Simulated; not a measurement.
# H_O in ZnO (P6_3mc), charge −1, part 2 of 2

One charge state (−1) of a hydrogen on a lattice site in ZnO (P6_3mc), run in a cell of 72 host atoms with 1 O taken out and 1 H put in.

Plane-wave PAW DFT, r2SCAN; relaxation and single points of a defect supercell at fixed charge in a uniform background.

So far: Starting point; Geometry, r2SCAN.

**3. Single point on the relaxed structure**

Level of this step: plane-wave PAW DFT, r2SCAN; single point of a charged defect supercell on the structure relaxed with r2SCAN; PAW set soft_1.

Defect states can disperse in a cell of this size, so the energy is taken again at a 2×2×2 shifted mesh, on the relaxed structure. This run also reports how far each state near the gap is spread.

The sampling is now a 2×2×2 shifted mesh.

The input, qm1.point/input.yaml:

```yaml
crystal:
  checkpoint: "../qm1.relax.run"
  host: checkpoint
total_charge: -1
basis:
  ecutwfc: 500
  xc_grid: 2
hamiltonian:
  xc: r2scan
  pseudopotentials: { kind: paw, paw: { folder: soft_1 } }
kpoints:
  mp_grid: { grid: [2, 2, 2], shift: [0.5, 0.5, 0.5] }
scf:
  occupations: { method: fermi_dirac, width: 0.01 }
  max_iter: 60
output:
  forces: true
  eigenvalues: true
  charged_corrections:
    epsilon: [5.3, 5.3, 5.34]
    static_epsilon: [10.07, 10.07, 10.93]
    defect_position: [0.555556, 0.444444, 0.439946]
  eigenstates: { localisation: true }
  populations: true
  band_densities: [{ bands: [v1, v1] }, { bands: [c1, c1] }]
  write_density: true
  write_potential: true
  volumetric_format: npy
checkpoint:
  read: "../qm1.relax.run"
  write: "../qm1.point.run"
  compress: false
  write_wavefunctions: false
  write_every: 100000
```

Started as:

```bash
$ dft run input.yaml --threads 4 --pin off --max-ram 15073MiB --backend cpu --events-out ev --progress --plain --runs-dir out
```

Numbers of over 12 decimals in the logs are rounded to 6 here.

Output:

```text
[...]
crystal.checkpoint: the structure is that of <dir>, a `relax` run, at its step 5: its result, under r2scan at a charge of -1 e; 72 atoms read, 0 with a starting moment; crystal.structure_sha256 for this input is
[...]
Crystal: 72 atoms, lattice volume = 850.248 Å³
Basis set: ecut = 500 eV, 21561 PW (Γ), exchange–correlation on 144×144×160 points (8 copies of the dense FFT grid, shifted against one another)
Bands: 394, of which v1, the nominal top of the filled ones, is band 322 counted from 1 (321 counted from 0)
Symmetry: 1 space group operations
[...]
k-points: 4 of 8 (time reversal used)
[...]
Stability of the state it starts from, as read at its close in the unpolarized treatment: not read negative (Ritz values of 1 − χ₀K, real part plus size of imaginary part, from 1.0 to 1.1, by its mixing steps under no symmetry)
[...]
SCF iter   9: F=-139653.654188 eV  HF=-139653.654188 eV  |F-HF|=2.88e-8  |Δ(HF+E_count)|=   6.55e-9  Δρ=2.18e-6  dr2=2.59e-8  dr2_τ=1.75e-9  ethr=1.55e-11  ⟨swp⟩=13.0  Hψ=11114  notcnv=0
SCF 1 converged in 9 iterations: F = -139653.654188 eV  dr2 = 2.59e-8
[...]
SCF converged after 9 iterations
Free energy (F): -139653.654188 eV
[...]
Internal energy: -139653.654188 eV  (E = F + TS)
E sigma→0 (E₀):  -139653.654188 eV
Fermi energy:    9.690227 eV
[...]
--- Forces (eV/Å), atoms counted from 1 ---
  atom   1  Zn    -0.03972854    -0.00506741    -0.08689552
  atom   2  Zn    -0.00288135     0.00979169    -0.02475960
  [... 25 atoms left out ...]
  atom  28  O     -0.04746659     0.01890611     0.07561871
  [... 1 atom left out ...]
  atom  30  Zn     0.06754508    -0.01592612     0.12478626
  [... 1 atom left out ...]
  atom  32  O     -0.00414917    -0.00077550    -0.02543795
  atom  33  Zn     0.04094334     0.09755057    -0.07838404
  [... 1 atom left out ...]
  atom  35  H      0.00765012     0.00048039     0.00550303
  atom  36  O      0.02031007    -0.05388126     0.03884943
  [... 1 atom left out ...]
  atom  38  Zn    -0.08015727    -0.01099905     0.02226368
  [... 1 atom left out ...]
  atom  40  O      0.04996651     0.02092612    -0.06181129
  [... 19 atoms left out ...]
  atom  60  O      0.02739995     0.01699759     0.03805173
  [... 1 atom left out ...]
  atom  62  Zn     0.12107878    -0.06065958    -0.00807168
  [... 10 atoms left out ...]
  max |Σ_I F_I| component: 1.34e-2 eV/Å
[...]
F Makov-Payne    = n/a  (the rows are of the electrons' constant alone; dft place-levels tells what screens the charge)
[...]
--- Band table (eV) ---
[...]
[... further k-points left out ...]
--- Löwdin populations: 72 sites ---
  site symbol       q [e]
     0     Zn     10.5585
     1     Zn     10.5492
  [... 25 atoms left out ...]
    27      O      7.3231
  [... 1 atom left out ...]
    29     Zn     10.5928
  [... 1 atom left out ...]
    31      O      7.3235
    32     Zn     10.5719
  [... 1 atom left out ...]
    34      H      1.6060
    35      O      7.3240
  [... 1 atom left out ...]
    37     Zn     10.5747
  [... 1 atom left out ...]
    39      O      7.3223
  [... 19 atoms left out ...]
    59      O      7.3242
  [... 1 atom left out ...]
    61     Zn     10.5989
  [... 10 atoms left out ...]
  spilling = 0.009352 (of n_electrons = 644.000000)
--- Band densities, each state counted as filled ---
  window                                       electrons  max residual (eV)  cut levels
  bands: [v1, v1]                               2.000000             1.9e-9           0
  bands: [c1, c1]                               2.000000             1.0e-4           0
```

It took 3.4 min on 4 threads of Arm Neoverse V2, shared host; peak memory 7.3 GiB.

Under r2SCAN at a 2×2×2 shifted mesh the largest force component on this structure is 0.13 eV/Å, so it isn't at rest in these settings.

From eigenstates.tsv, first k-point; energies on the run's zero. The participation number counts the atoms that a state is spread over, of 72; bands count from 0.

| spin | band | energy (eV) | occupation | participation | largest share on | share |
| --- | --- | --- | --- | --- | --- | --- |
| both | 316 | 6.414 | 2.00 | 52.0 | O47 | 0.04 |
| both | 317 | 6.433 | 2.00 | 49.6 | O44 | 0.03 |
| both | 318 | 6.449 | 2.00 | 49.9 | O63 | 0.04 |
| both | 319 | 6.566 | 2.00 | 54.4 | O55 | 0.03 |
| both | 320 | 6.654 | 2.00 | 50.2 | O23 | 0.04 |
| both | 321 | 9.364 | 2.00 | 66.2 | Zn62 | 0.03 |
| both | 322 | 10.078 | 0.00 | 48.6 | Zn38 | 0.06 |
| both | 323 | 10.113 | 0.00 | 47.5 | H35 | 0.05 |
| both | 324 | 10.658 | 0.00 | 55.4 | H35 | 0.04 |
| both | 325 | 10.737 | 0.00 | 37.3 | H35 | 0.08 |
| both | 326 | 11.025 | 0.00 | 47.6 | Zn38 | 0.06 |

Under r2SCAN at the first k-point of a 2×2×2 shifted mesh, the highest filled state is spread over 66 of 72 atoms, and the lowest empty one, 0.71 eV above it, is spread over 49 of 72 atoms.

Löwdin populations of the atoms near the centre, and their excess over far atoms of the same element, which can also hold differences between inequivalent host sites (the log counts sites from 0):

| atom | distance from the centre (Å) | electrons | excess |
| --- | --- | --- | --- |
| H35 | 0.02 | 1.606 | - |
| Zn30 | 1.99 | 10.593 | 0.041 |
| Zn33 | 2.00 | 10.572 | 0.020 |
| Zn62 | 2.01 | 10.599 | 0.047 |
| Zn38 | 2.02 | 10.575 | 0.022 |
| O60 | 3.15 | 7.324 | -0.001 |
| O36 | 3.16 | 7.324 | -0.001 |
| O32 | 3.16 | 7.324 | -0.002 |

Smooth density of the highest filled band in the ac plane at fractional y = 0.444, through the centre, with atoms of Zn and O and H within 0.45 Å of it.

Ten steps, logarithmic in the rise over the least value, from '0' (0.04 × 1e-2 Å⁻³) to '9' (2.96 × 1e-2 Å⁻³), each cell a mean:
```
243148972243158873243148972
233159973133159983233158983
233225641233125541233225641
344331123333331123344332123
444443234433443334444443334
323435633322335633333435634
111233432111233432212233433
111234432111134432111234442
211234432111233332111234443
333333333333332233333333333
455431123444433334454432123
455314522444445555555314521
344148960344457875554228971
243049960234468975444128971
343215640233456764443215640
444432123333444444333322123
444443334333443334333443334
323435633322335733222335634
111233432111224532111223433
111234432111234432111234443
212234443111234443212234443
333333333333333333333333333
454432123444432123444432123
454312322444312311344313321
```
Columns run along a (9.7 Å), rows up along c (10.4 Å). Atoms in or near the plane, at fractional coordinates: Zn at (0.22, 0.25), O at (0.23, 0.44), Zn at (0.22, 0.75), O at (0.22, 0.94), Zn at (0.55, 0.25), H at (0.55, 0.44), Zn at (0.56, 0.76), O at (0.56, 0.94), Zn at (0.89, 0.25), O at (0.89, 0.44), Zn at (0.89, 0.75), O at (0.89, 0.94).

Smooth density of the lowest empty band in the ac plane at fractional y = 0.444, through the centre, with atoms of Zn and O and H within 0.45 Å of it.

Values in units of 1e-2 Å⁻³, 13 rows by 16 columns, each cell a mean:
```
0.1 0.1 0.2 2.2 1.4 0.1 0.2 0.1 1.3 2.1 0.1 0.2 0.1 1.2 2.5 0.2
0.1 0.1 0.1 0.7 0.4 0.1 0.2 0.1 0.4 0.5 0.1 0.2 0.2 0.3 0.7 0.1
0.1 0.1 0.1 0.2 0.2 0.3 0.2 0.3 0.2 0.2 0.3 0.3 0.3 0.2 0.2 0.2
0.1 0.0 0.1 0.3 0.2 0.2 0.1 0.1 0.2 0.3 0.2 0.1 0.1 0.2 0.4 0.1
0.1 0.1 0.1 0.3 0.2 0.1 0.1 0.2 0.5 0.6 0.3 0.1 0.1 0.2 0.3 0.2
0.3 0.3 0.2 0.1 0.1 0.4 0.8 0.9 0.9 0.9 0.9 0.8 0.5 0.2 0.1 0.2
0.4 0.4 0.2 1.5 0.9 0.4 1.2 1.3 0.9 0.8 1.0 1.1 0.4 0.8 1.8 0.2
0.3 0.4 0.3 2.3 1.5 0.2 0.8 0.9 0.8 0.7 0.7 0.7 0.3 1.0 2.7 0.4
0.3 0.3 0.2 0.1 0.1 0.3 0.5 1.0 1.3 1.3 1.1 0.6 0.3 0.2 0.2 0.2
0.1 0.1 0.2 0.3 0.2 0.2 0.2 0.6 1.3 1.5 0.7 0.2 0.2 0.2 0.4 0.2
0.0 0.0 0.1 0.2 0.2 0.1 0.0 0.1 0.2 0.2 0.1 0.0 0.1 0.2 0.2 0.2
0.1 0.1 0.1 0.2 0.2 0.2 0.1 0.1 0.2 0.2 0.2 0.1 0.2 0.2 0.2 0.2
0.2 0.2 0.1 0.2 0.1 0.2 0.3 0.2 0.1 0.2 0.2 0.4 0.3 0.1 0.2 0.1
```
Columns run along a (9.7 Å), rows up along c (10.4 Å). Atoms in or near the plane, at fractional coordinates: Zn at (0.22, 0.25), O at (0.23, 0.44), Zn at (0.22, 0.75), O at (0.22, 0.94), Zn at (0.55, 0.25), H at (0.55, 0.44), Zn at (0.56, 0.76), O at (0.56, 0.94), Zn at (0.89, 0.25), O at (0.89, 0.44), Zn at (0.89, 0.75), O at (0.89, 0.94).

Electrostatic potential energy in the ac plane at fractional y = 0.444, through the centre, with atoms of Zn and O and H within 0.45 Å of it. With pseudopotentials it is smooth inside the atoms' cores, unlike the true potential.

Values in eV, 13 rows by 16 columns, each cell a mean:
```
  7   6   0 -32 -18   8   6   6 -25 -28   4   6   8 -13 -33  -4
 11  11   8  -7   1  11  11  10  -2  -4  10  11  11   3  -8   7
 10  10  -7 -35 -22   6  10   2 -31 -34  -1  10   8 -19 -36 -11
  9  10 -12 -44 -31   5  10   0 -36 -39  -3  10   7 -26 -45 -17
 11  11   9   3   6  10  11  10   6   5  10  11  11   7   3   8
  8   8  10  11  11   9   7   9  10  10   9   7   9  11  11  10
  4   2   5 -13  -5   6   2   7   4   3   7   3   6  -3 -14   4
  9   9   3 -26 -14   9   9   9  -2  -5   9   9  10 -10 -28   1
 10  11   5  -9  -1  10  11   7  -4  -5   7  10  10   1  -9   4
  9   9 -17 -50 -36   4  10  -4 -44 -46  -6  10   6 -32 -51 -22
 10  10   0 -20 -10   8  10   5 -17 -19   4  10   9  -8 -22  -2
 10  10  11  10  10  10  10  10  10  10  10  10  10  10  10  11
  5   4   9   6   9   7   2   8   7   6   9   3   6   9   6   9
```
Columns run along a (9.7 Å; values clipped at the 3rd and 97th percentile), rows up along c (10.4 Å). Atoms in or near the plane, at fractional coordinates: Zn at (0.22, 0.25), O at (0.23, 0.44), Zn at (0.22, 0.75), O at (0.22, 0.94), Zn at (0.55, 0.25), H at (0.55, 0.44), Zn at (0.56, 0.76), O at (0.56, 0.94), Zn at (0.89, 0.25), O at (0.89, 0.44), Zn at (0.89, 0.75), O at (0.89, 0.94).

From the caveats of place-levels on the r2SCAN run of this state at a 2×2×2 shifted mesh, each cut to its opening words:

- charge −1: it parts from the run at its places by a charge that spreads by about 3.6 Å along one vector (1.5 Å or more is wide), by its potential at epsilon [5.3, 5.3, [...]
- charge −1: a band-filling correction moves a carrier to the host's band edge, which changes its energy by -1.954 eV
- charge −1: its alignment with the host at atomic sites is doubtful: the mean over the far sites moves by -0.0966 eV from their farther parts to their nearer, more than [...]
- charge −1: its displacements don't fall off away from the defect: farther atoms stand 0.013 Å off the host's places

**4. What came out**

- charge: −1
- total moment: none, the run has no spin polarisation
- energy gained in the first finished relaxation of this state as set up: 1.14 eV, from the randomly displaced start
- largest displacement from the ideal sites: 0.06 Å
- neighbours of H35: Zn 1.97, Zn 2.00, Zn 2.01, Zn 2.03, O 3.14, O 3.15, O 3.17, O 3.18, O 3.18, O 3.19, O 3.19, O 3.20, O 3.20, O 3.20 Å
- move of H35 off its site: 0.02 Å
- highest filled state at the first k-point: spread over 66 of 72 atoms
- lowest empty state at the first k-point: 0.71 eV above it, spread over 49 of 72 atoms

At charge −1 the cell relaxes by 1.14 eV from its start (a figure that depends in part on that start) in its first finished relaxation; after the last one (r2SCAN) atoms stand up to 0.06 Å from the ideal sites; at the first k-point the highest filled state is spread over 66 of 72 atoms and the lowest empty one lies 0.71 eV above it. place-levels (r2SCAN) holds charge −1 at 0 μB (lowest) and 2 μB (0.87 eV over the lowest), and puts (0/−1) at 1.27 eV (with band filling) above the valence top, with a gap of 1.23 eV. The energy fell by 1.140 eV from the randomly displaced start; against the sites as typed, O60 ends farthest off, by 0.06 Å, once the mean shift is taken out. Against a neutral run at the same places, place-levels reads the difference in charge as wide (3.64 Å where it is widest against the cell, wide from 1.46 Å); the carrier so read can be that of either run. Under r2SCAN at a 2×2×2 shifted mesh, the place-levels run that reads this state adds a band-filling term of -1.95 eV, which it does where it finds carriers beyond a band edge of the host. What this leaves open: r2SCAN makes the gap too small and tends to spread out bound carriers; force components of up to 0.13 eV/Å remain in a run at the final settings.

[Logs are printed without paths, hosts, clocks, repeated set-up lines and the standing remarks that a program may print on its own settings, such as how far it seeks lower states.]

[Hosts, paths, dates, database ids (printed as entryN), source tags and the programs' standing remarks are cut or masked in the printed files.]

[A defect's name tells the site on which it was built; relaxed atoms can leave that site.]

[For some hosts the program warned that the k-mesh of the response run may be too coarse for force constants and the static dielectric constant; such warnings are not shown here.]
